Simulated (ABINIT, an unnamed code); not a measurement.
# Mo (Im-3m): electron-phonon coupling, part 2 of 6

Aim: phonons of metallic Mo (Im-3m) and how strongly they couple to the electrons.

ABINIT 10.8.3; DFT PBE, scalar-relativistic, plane waves, PseudoDojo norm-conserving pseudopotentials.

So far. Step 3 (Relaxation): The volume changes by +1.4 % in this run and stands +1.4 % from the first cell. Step 4 (Self-consistent run for the response): The cell stands at -0.57 GPa: the relaxation ran with a smoothed and higher cutoff, and the difference is a stress of the finite basis. The relaxed cell has a = 3.161 Å (conventional setting).

## Step 5: Zone-centre response

At q = 0 one unit cell holds all displacements. The response is solved for single atoms along the cell's directions, and symmetry skips those that follow from others. The crystal is treated as a metal, which screens a static field, so no field response is asked.

dfpt_gamma.abi reads:

```

# common to the responses
getwfk_filepath "gso_WFK"
kptopt 2
nqpt 1
qpt 0.0 0.0 0.0
asr 0
chneut 0

# displacements
rfphon 1
rfatpol 1 1
rfdir 1 1 1
tolvrs 1.0d-10
prtwf 0
prtpot 1

# basis, mesh and filling
ecut 36.0
ngkpt 12 12 12
nshiftk 1
shiftk 0.0 0.0 0.0
istwfk *1
occopt 7
tsmear 0.01
nband 13
nstep 100
diemac 1000000.0
prtebands 0
prtgsr 0

# cell and atoms
acell 3*1.0 Angstrom
rprim 
    -1.580678951 1.580678951 1.580678951
    1.580678951 -1.580678951 1.580678951
    1.580678951 1.580678951 -1.580678951
ntypat 1
znucl 42
natom 1
typat 1
xred 
    0.0 0.0 0.0
pp_dirpath "./pseudo"
pseudos "Mo.upf"
```

Started as:

```console
$ OMP_NUM_THREADS=1 mpirun -n 4 abinit dfpt_gamma.abi > dfpt_gamma.log
```

Numbers of over 12 decimals in the logs are rounded to 6 here.

dfpt_gamma.abo, the main output file:

```text
[banners, grids, parts of the stress and lines that vanish by symmetry left out]
- input  file    -> dfpt_gamma.abi
- output file    -> dfpt_gamma.abo
- root for input  files -> dfpt_gammai
- root for output files -> dfpt_gammao

 Symmetries : space group Im -3 m (#229); Bravais cI (body-center cubic)
================================================================================
 Values of the parameters that define the memory need of the present run (RF).
     intxc =       0      iscf =       7    lmnmax =       6     lnmax =       6
     mgfft =      30  mpssoang =       3    mqgrid =    3001     natom =       1
  nloc_mem =       1    nspden =       1   nspinor =       1    nsppol =       1
      nsym =      48    n1xccc =    2501    ntypat =       1    occopt =       7
   xclevel =       2
-    mband =          13        mffmem =           1         mkmem =         217
-   mkqmem =         217        mk1mem =         217           mpw =        1144
      nfft =       27000          nkpt =         868
- my_mband =          13
================================================================================
================================================================================

--------------------------------------------------------------------------------
------------- Echo of variables that govern the present computation ------------
--------------------------------------------------------------------------------
-
- outvars: echo of selected default values
-   iomode0 =  0 , fftalg0 =312 , wfoptalg0 =  0
-
- outvars: echo of global parameters not present in the input file
-  max_nthreads =    1
-
 -outvars: echo values of preprocessed input variables --------
            acell      1.8897261259E+00  1.8897261259E+00  1.8897261259E+00 Bohr
              amu      9.59400000E+01
              asr           0
           chneut           0
             ecut      3.60000000E+01 Hartree
-          fftalg         312
           istwfk        1    0    0    0    0    0    1    0    0    0
                         0    0    0    0    0    0    0    0    0    0
                         0    0    0    0    0    0    0    0    0    0
                         0    0    0    0    0    0    0    0    0    0
                         0    0    0    0    0    0    0    0    0    0
                       outvar_i_n : Printing only first  50 k-points.
              ixc     -101130
              kpt      0.00000000E+00  0.00000000E+00  0.00000000E+00
                       8.33333333E-02  0.00000000E+00  0.00000000E+00
                       1.66666667E-01  0.00000000E+00  0.00000000E+00
                       2.50000000E-01  0.00000000E+00  0.00000000E+00
                       [...]
                       outvar_i_n : Printing only first  50 k-points.
           kptopt           2
         kptrlatt       12    0    0      0   12    0      0    0   12
          kptrlen      6.20846748E+01
P           mkmem         217
P          mkqmem         217
P          mk1mem         217
            natom           1
            nband          13
           nbdbuf           2
            ngfft          30      30      30
             nkpt         868
             nqpt           1
            nstep         100
             nsym          48
           ntypat           1
              occ      2.000000  2.000000  2.000000  2.000000  2.000000  2.000000
                       2.000000  0.000000  0.000000  0.000000  0.000000  0.000000
                       0.000000
                       2.000000  2.000000  2.000000  2.000000  2.000000  2.000000
                       [...]
                       prtocc : prtvol=0, do not print more k-points.
           occopt           7
        optdriver           1
        prtebands           0
           prtgsr           0
           prtpot           1
            prtwf           0
           rfphon           1
            rprim     -1.5806789510E+00  1.5806789510E+00  1.5806789510E+00
                       1.5806789510E+00 -1.5806789510E+00  1.5806789510E+00
                       1.5806789510E+00  1.5806789510E+00 -1.5806789510E+00
          spgroup         229
           symrel      1  0  0   0  1  0   0  0  1      -1  0  0   0 -1  0   0  0 -1
                      -1 -1 -1   0  0  1   0  1  0       1  1  1   0  0 -1   0 -1  0
                       0  1  0   1  0  0  -1 -1 -1       0 -1  0  -1  0  0   1  1  1
                       0  0  1  -1 -1 -1   1  0  0       0  0 -1   1  1  1  -1  0  0
                       [...]
           tolvrs      1.00000000E-10
            typat      1
              wtk        0.00058    0.00116    0.00116    0.00116    0.00116    0.00116
                         0.00058    0.00116    0.00116    0.00116    0.00116    0.00116
                         0.00116    0.00116    0.00116    0.00116    0.00116    0.00116
                         0.00116    0.00116    0.00116    0.00116    0.00116    0.00116
                       [...]
                       outvars : Printing only first  50 k-points.
            znucl       42.00000

================================================================================

 chkinp: Checking input parameters for consistency.

================================================================================
== DATASET  1 ==================================================================
-   mpi_nproc: 4, omp_nthreads: 1 (-1 if OMP is not activated)

--- !DatasetInfo
iteration_state: {dtset: 1, }
dimensions: {natom: 1, nkpt: 868, mband: 13, nsppol: 1, nspinor: 1, nspden: 1, mpw: 1144, }
cutoff_energies: {ecut:  36.0, pawecutdg:  -1.0, }
electrons: {nelect:   1.40000000E+01, charge:   0.00000000E+00, occopt:   7.00000000E+00, tsmear:   1.00000000E-02, }
meta: {optdriver: 1, rfphon: 1, }
...

 mkfilename: getwfk from: gso_WFK

 Real(R)+Recip(G) space primitive vectors, cartesian coordinates (Bohr,Bohr^-1):
 R(1)= -2.9870503  2.9870503  2.9870503  G(1)=  0.0000000  0.1673892  0.1673892
 R(2)=  2.9870503 -2.9870503  2.9870503  G(2)=  0.1673892  0.0000000  0.1673892
 R(3)=  2.9870503  2.9870503 -2.9870503  G(3)=  0.1673892  0.1673892  0.0000000
 Unit cell volume ucvol=  1.0660746E+02 bohr^3
 Angles (23,13,12)=  1.09471221E+02  1.09471221E+02  1.09471221E+02 degrees
 setup1 : take into account q-point for computing boxcut.

 getcut: wavevector=  0.0000  0.0000  0.0000  ngfft=  30  30  30
         ecut(hartree)=     36.000   => boxcut(ratio)=   2.14685

--- Pseudopotential description ------------------------------------------------
- pspini: atom type   1  psp file is ./pseudo/Mo.upf

   2.23397132E+02                                ecore*ucvol(ha*bohr**3)
--------------------------------------------------------------------------------

 ==>  initialize data related to q vector <==

 The list of irreducible perturbations for this q vector is:
    1)    idir= 1    ipert=   1

================================================================================

 The perturbation idir=   2  ipert=   1 is
 symmetric of a previously calculated perturbation.
 So, its SCF calculation is not needed.

 The perturbation idir=   3  ipert=   1 is
 symmetric of a previously calculated perturbation.
 So, its SCF calculation is not needed.

--------------------------------------------------------------------------------
 Perturbation wavevector (in red.coord.)   0.000000  0.000000  0.000000
 Perturbation : displacement of atom   1   along direction   1
 Found     6 symmetries that leave the perturbation invariant.
 symkpt : the number of k-points, thanks to the symmetries,
 is reduced to   189 .

--------------------------------------------------------------------------------

--------------------------------------------------------------------------------

 dfpt_looppert : total number of electrons, from k and k+q
  fully or partially occupied states are    1.400000E+01 and    1.400000E+01.
 Initialisation of the first-order wave-functions :
  ireadwf=   0

--- !BeginCycle
iteration_state: {dtset: 1, }
solver: {iscf: 7, nstep: 100, nline: 4, wfoptalg: 0, }
tolerances: {tolvrs: 1.00E-10, }
...

     iter   2DEtotal(Ha)        deltaE(Ha) residm    vres2
-ETOT  1  0.632466     -1.860E+03 6.655E+00 8.001E+02
 ETOT  2  1.96225606122198E-02 -6.128E-01 4.853E-02 3.361E+01
 ETOT  3  1.07208094789257E-03 -1.855E-02 5.254E-04 1.960E+00
 ETOT  4  1.79928725742684E-04 -8.922E-04 2.425E-05 3.312E-03
 ETOT  5  1.78293714839128E-04 -1.635E-06 1.262E-05 1.750E-05
 ETOT  6  1.78289590508030E-04 -4.124E-09 4.676E-07 4.036E-08
 ETOT  7  1.78289557311473E-04 -3.320E-11 3.290E-07 1.118E-10
 ETOT  8  1.78289573909751E-04  1.660E-11 1.289E-08 2.160E-12

 At SCF step    8       vres2   =  2.16E-12 < tolvrs=  1.00E-10 =>converged.
================================================================================

 ----iterations are completed or convergence reached----

 Mean square residual over all n,k,spin=   64.168E-13; max=  12.890E-09

 Thirteen components of 2nd-order total energy (hartree) are
 1,2,3: 0th-order hamiltonian combined with 1st-order wavefunctions
     kin0=   1.52991029E+03 eigvalue=   4.77922284E+01  local=  -1.18924466E+03
 4,5,6: 1st-order hamiltonian combined with 1st and 0th-order wfs
 loc psp =  -1.75889733E+03  Hartree=   4.37846547E+02     xc=  -1.16430051E+02
 note that "loc psp" includes a xc core correction that could be resolved
 7,8,9: eventually, occupation + non-local contributions
    edocc=   2.43119494E+02     enl0=   9.07947286E+02   enl1=  -1.96298493E+03
 1-9 gives the relaxation energy (to be shifted if some occ is /=2.0)
   erelax=  -1.86094113E+03
 10,11,12 Non-relaxation  contributions : frozen-wavefunctions and Ewald
 fr.local=   8.98933095E+02 fr.nonlo=   9.81493345E+02  Ewald=   0.00000000E+00
 13,14 Frozen wf xc core corrections (1) and (2)
 frxc 1  =  -5.99723138E+01  frxc 2 =   4.04871792E+01
 Resulting in :
 2DEtotal=    0.1782895739E-03 Ha. Also 2DEtotal=    0.485150645929E-02 eV
    (2DErelax=   -1.8609411271E+03 Ha. 2DEnonrelax=    1.8609413054E+03 Ha)
    (  non-var. 2DEtotal :    1.7813708143E-04 Ha)

================================================================================

 ---- first-order wavefunction calculations are completed ----

 ==> Compute Derivative Database <==

  2nd-order matrix (non-cartesian coordinates, masses not included,
   asr not included )
     j1       j2             matrix element
  dir pert dir pert     real part     imaginary part

   1    1   1    1         0.0001781345         0.0000000000
   1    1   2    1        -0.0000593782         0.0000000000
   1    1   3    1        -0.0000593782         0.0000000000
   1    1   2    3         0.0000000000         0.0000000000
   1    1   3    3         0.0000000000         0.0000000000

   2    1   1    1        -0.0000593782         0.0000000000
   2    1   2    1         0.0001781345         0.0000000000
   2    1   3    1        -0.0000593782         0.0000000000
   2    1   1    3         0.0000000000         0.0000000000
   2    1   3    3         0.0000000000         0.0000000000

   3    1   1    1        -0.0000593782         0.0000000000
   3    1   2    1        -0.0000593782         0.0000000000
   3    1   3    1         0.0001781345         0.0000000000
   3    1   1    3         0.0000000000         0.0000000000
   3    1   2    3         0.0000000000         0.0000000000

   1    3   2    1         0.0000000000         0.0000000000
   1    3   3    1         0.0000000000         0.0000000000

   2    3   1    1         0.0000000000         0.0000000000
   2    3   3    1         0.0000000000         0.0000000000

   3    3   1    1         0.0000000000         0.0000000000
   3    3   2    1         0.0000000000         0.0000000000

  Dynamical matrix, in cartesian coordinates,
   if specified in the inputs, asr has been imposed
     j1       j2             matrix element
  dir pert dir pert     real part    imaginary part

   1    1   1    1         0.0000066549         0.0000000000
   1    1   2    1         0.0000000000         0.0000000000
   1    1   3    1         0.0000000000         0.0000000000

   2    1   1    1         0.0000000000         0.0000000000
   2    1   2    1         0.0000066549         0.0000000000
   2    1   3    1         0.0000000000         0.0000000000

   3    1   1    1         0.0000000000         0.0000000000
   3    1   2    1         0.0000000000         0.0000000000
   3    1   3    1         0.0000066549         0.0000000000

  Phonon wavevector (reduced coordinates) :  0.00000  0.00000  0.00000
 Phonon energies in Hartree :
   6.168661E-06  6.168661E-06  6.168662E-06
 Phonon frequencies in cm-1    :
-  1.353865E+00  1.353865E+00  1.353865E+00

== END DATASET(S) ==============================================================
================================================================================

 -outvars: echo values of variables after computation
            acell      1.8897261259E+00  1.8897261259E+00  1.8897261259E+00 Bohr
           etotal      1.7828957391E-04
            fcart      0.0000000000E+00  0.0000000000E+00  0.0000000000E+00
           strten      0.0000000000E+00  0.0000000000E+00  0.0000000000E+00
================================================================================
```

With one atom there are acoustic modes alone, which should vanish; they come out at 1.35 cm⁻¹ in size, the error that the sum rule removes later.

## Step 6: Phonons on a q mesh

Linear response treats each wavevector of the 4×4×4 mesh in the unit cell; the first-order potentials are kept for the electron-phonon matrix elements.

dfpt_q.abi reads:

```
ndtset 7

# wavevectors
qpt1 0.25 0.0 0.0
qpt2 0.5 0.0 0.0
qpt3 0.25 0.25 0.0
qpt4 0.25 0.25 0.25
qpt5 -0.25 0.25 0.25
qpt6 0.5 0.5 0.25
qpt7 0.5 0.5 0.5

# displacements
getwfk_filepath "gso_WFK"
getwfq_filepath "gso_WFK"
kptopt 3
nqpt 1
rfphon 1
rfatpol 1 1
rfdir 1 1 1
tolvrs 1.0d-10
prtwf 0
prtpot 1

# basis, mesh and filling
ecut 36.0
ngkpt 12 12 12
nshiftk 1
shiftk 0.0 0.0 0.0
istwfk *1
occopt 7
tsmear 0.01
nband 13
nstep 100
diemac 1000000.0
prtebands 0
prtgsr 0

# cell and atoms
acell 3*1.0 Angstrom
rprim 
    -1.580678951 1.580678951 1.580678951
    1.580678951 -1.580678951 1.580678951
    1.580678951 1.580678951 -1.580678951
ntypat 1
znucl 42
natom 1
typat 1
xred 
    0.0 0.0 0.0
pp_dirpath "./pseudo"
pseudos "Mo.upf"
```

Started as:

```console
$ OMP_NUM_THREADS=1 mpirun -n 4 abinit dfpt_q.abi > dfpt_q.log
```

dfpt_q.abo, the main output file:

```text
[banners, grids, parts of the stress and lines that vanish by symmetry left out]
- input  file    -> dfpt_q.abi
- output file    -> dfpt_q.abo
- root for input  files -> dfpt_qi
[...]
DATASET    1 : space group Im -3 m (#229); Bravais cI (body-center cubic)
[...]
nfft =       27000          nkpt =        1728
[...]
DATASET    2 : space group Im -3 m (#229); Bravais cI (body-center cubic)
[...]
nfft =       27000          nkpt =        1728
[...]
DATASET    3 : space group Im -3 m (#229); Bravais cI (body-center cubic)
[...]
nfft =       27000          nkpt =        1728
[...]
DATASET    4 : space group Im -3 m (#229); Bravais cI (body-center cubic)
[...]
nfft =       27000          nkpt =        1728
[...]
DATASET    5 : space group Im -3 m (#229); Bravais cI (body-center cubic)
[...]
nfft =       27000          nkpt =        1728
[...]
DATASET    6 : space group Im -3 m (#229); Bravais cI (body-center cubic)
[...]
nfft =       27000          nkpt =        1728
[...]
DATASET    7 : space group Im -3 m (#229); Bravais cI (body-center cubic)
[...]
nfft =       27000          nkpt =        1728
[...]
== DATASET  1 ==================================================================
[...]
cutoff_energies: {ecut:  36.0, pawecutdg:  -1.0, }
[...]
Perturbation : displacement of atom   1   along direction   1
[...]
-ETOT  1   17.598809140275     -2.240E+03 6.712E+00 3.104E+05
 ETOT  2   89.813663430816      7.221E+01 6.919E-01 1.829E+06
 ETOT  3   3.077045     -8.674E+01 1.327E-01 3.707E+03
 ETOT  4   2.893104     -1.839E-01 6.741E-03 2.007E+00
 ETOT  5   2.892872     -2.324E-04 5.840E-04 5.994E-01
[...]
At SCF step   12       vres2   =  1.28E-13 < tolvrs=  1.00E-10 =>converged.
[...]
Perturbation : displacement of atom   1   along direction   2
[...]
-ETOT  1   2.201322     -1.874E+03 6.559E+00 7.930E+02
[...]
At SCF step   12       vres2   =  9.42E-14 < tolvrs=  1.00E-10 =>converged.
[...]
Phonon wavevector (reduced coordinates) :  0.25000  0.00000  0.00000
 Phonon energies in Hartree :
[...]
Phonon frequencies in cm-1    :
-  1.139972E+02  1.328729E+02  1.953286E+02
[...]
== DATASET  2 ==================================================================
[...]
cutoff_energies: {ecut:  36.0, pawecutdg:  -1.0, }
[...]
Perturbation : displacement of atom   1   along direction   1
[...]
-ETOT  1   6.701529     -2.235E+03 6.369E+00 7.835E+03
[...]
At SCF step   11       vres2   =  4.77E-11 < tolvrs=  1.00E-10 =>converged.
[...]
Perturbation : displacement of atom   1   along direction   2
[...]
-ETOT  1   3.886968     -1.889E+03 6.551E+00 7.436E+02
[...]
At SCF step    9       vres2   =  8.80E-12 < tolvrs=  1.00E-10 =>converged.
[...]
Phonon wavevector (reduced coordinates) :  0.50000  0.00000  0.00000
 Phonon energies in Hartree :
[...]
Phonon frequencies in cm-1    :
-  1.495063E+02  1.982558E+02  2.632638E+02
[...]
== DATASET  3 ==================================================================
[...]
cutoff_energies: {ecut:  36.0, pawecutdg:  -1.0, }
[...]
Perturbation : displacement of atom   1   along direction   1
[...]
-ETOT  1   5.840003     -2.048E+03 7.055E+00 8.097E+03
[...]
Perturbation : displacement of atom   1   along direction   3
[...]
-ETOT  1   4.135436     -1.889E+03 6.626E+00 9.297E+02
[...]
Phonon wavevector (reduced coordinates) :  0.25000  0.25000  0.00000
 Phonon energies in Hartree :
[...]
Phonon frequencies in cm-1    :
-  1.855875E+02  1.987633E+02  2.350146E+02
[...]
== DATASET  4 ==================================================================
[...]
cutoff_energies: {ecut:  36.0, pawecutdg:  -1.0, }
[...]
Perturbation : displacement of atom   1   along direction   1
[...]
-ETOT  1   4.944619     -2.062E+03 6.580E+00 8.269E+02
[...]
Phonon wavevector (reduced coordinates) :  0.25000  0.25000  0.25000
 Phonon energies in Hartree :
[...]
Phonon frequencies in cm-1    :
-  2.110151E+02  2.110151E+02  2.110151E+02
[...]
== DATASET  5 ==================================================================
[...]
cutoff_energies: {ecut:  36.0, pawecutdg:  -1.0, }
[...]
Perturbation : displacement of atom   1   along direction   1
[...]
-ETOT  1   7.509811     -2.060E+03 6.933E+00 3.647E+04
[...]
Phonon wavevector (reduced coordinates) : -0.25000  0.25000  0.25000
 Phonon energies in Hartree :
[...]
Phonon frequencies in cm-1    :
-  1.468955E+02  1.468955E+02  2.409377E+02
[...]
== DATASET  6 ==================================================================
[...]
cutoff_energies: {ecut:  36.0, pawecutdg:  -1.0, }
[...]
Perturbation : displacement of atom   1   along direction   1
[...]
-ETOT  1   5.383079     -2.139E+03 6.239E+00 2.613E+03
[...]
Perturbation : displacement of atom   1   along direction   3
[...]
-ETOT  1   5.681693     -1.984E+03 1.324E+01 4.129E+03
[...]
At SCF step   11       vres2   =  6.66E-11 < tolvrs=  1.00E-10 =>converged.
[...]
Phonon wavevector (reduced coordinates) :  0.50000  0.50000  0.25000
 Phonon energies in Hartree :
[...]
Phonon frequencies in cm-1    :
-  1.748267E+02  2.212728E+02  2.344380E+02
[...]
== DATASET  7 ==================================================================
[...]
cutoff_energies: {ecut:  36.0, pawecutdg:  -1.0, }
[...]
Perturbation : displacement of atom   1   along direction   1
[...]
-ETOT  1   3.935814     -2.063E+03 6.416E+00 2.291E+02
[...]
ETOT 10   3.495166     -2.456E-11 3.158E-08 1.508E-09
 ETOT 11   3.495166     -1.683E-11 2.323E-09 4.994E-14
 At SCF step   11       vres2   =  4.99E-14 < tolvrs=  1.00E-10 =>converged.
[...]
Phonon wavevector (reduced coordinates) :  0.50000  0.50000  0.50000
 Phonon energies in Hartree :
[...]
Phonon frequencies in cm-1    :
-  1.896423E+02  1.896423E+02  1.896423E+02
[...]
fcart7     0.0000000000E+00  0.0000000000E+00  0.0000000000E+00
       
================================================================================
```

Read from the output:

```
lowest mode on the q mesh (acoustic ones at the zone centre apart) : 114 cm⁻¹
```

Frequencies (cm⁻¹) before the sum rule at the irreducible wavevectors but Γ, which is solved apart; negative means imaginary. Frequencies by wavevector:

| q (fractions) | star | mode 1 | mode 2 | mode 3 |
| --- | --- | --- | --- | --- |
| 0.25 0 0 | 12 | 114 | 132.9 | 195.3 |
| 0.5 0 0 | 6 | 149.5 | 198.3 | 263.3 |
| 0.25 0.25 0 | 24 | 185.6 | 198.8 | 235 |
| 0.25 0.25 0.25 | 2 | 211 | 211 | 211 |
| -0.25 0.25 0.25 | 6 | 146.9 | 146.9 | 240.9 |
| 0.5 0.5 0.25 | 12 | 174.8 | 221.3 | 234.4 |
| 0.5 0.5 0.5 | 1 | 189.6 | 189.6 | 189.6 |

(Continued in part 3 of 6.)

[Host names and launcher messages were left out of these logs when they were recorded.]

[Logs are printed without paths, hosts, clocks, repeated set-up lines and the standing remarks that a program may print on its own settings, such as how far it seeks lower states.]

[Hosts, paths, dates, database ids (printed as entryN), source tags and the programs' standing remarks are cut or masked in the printed files.]
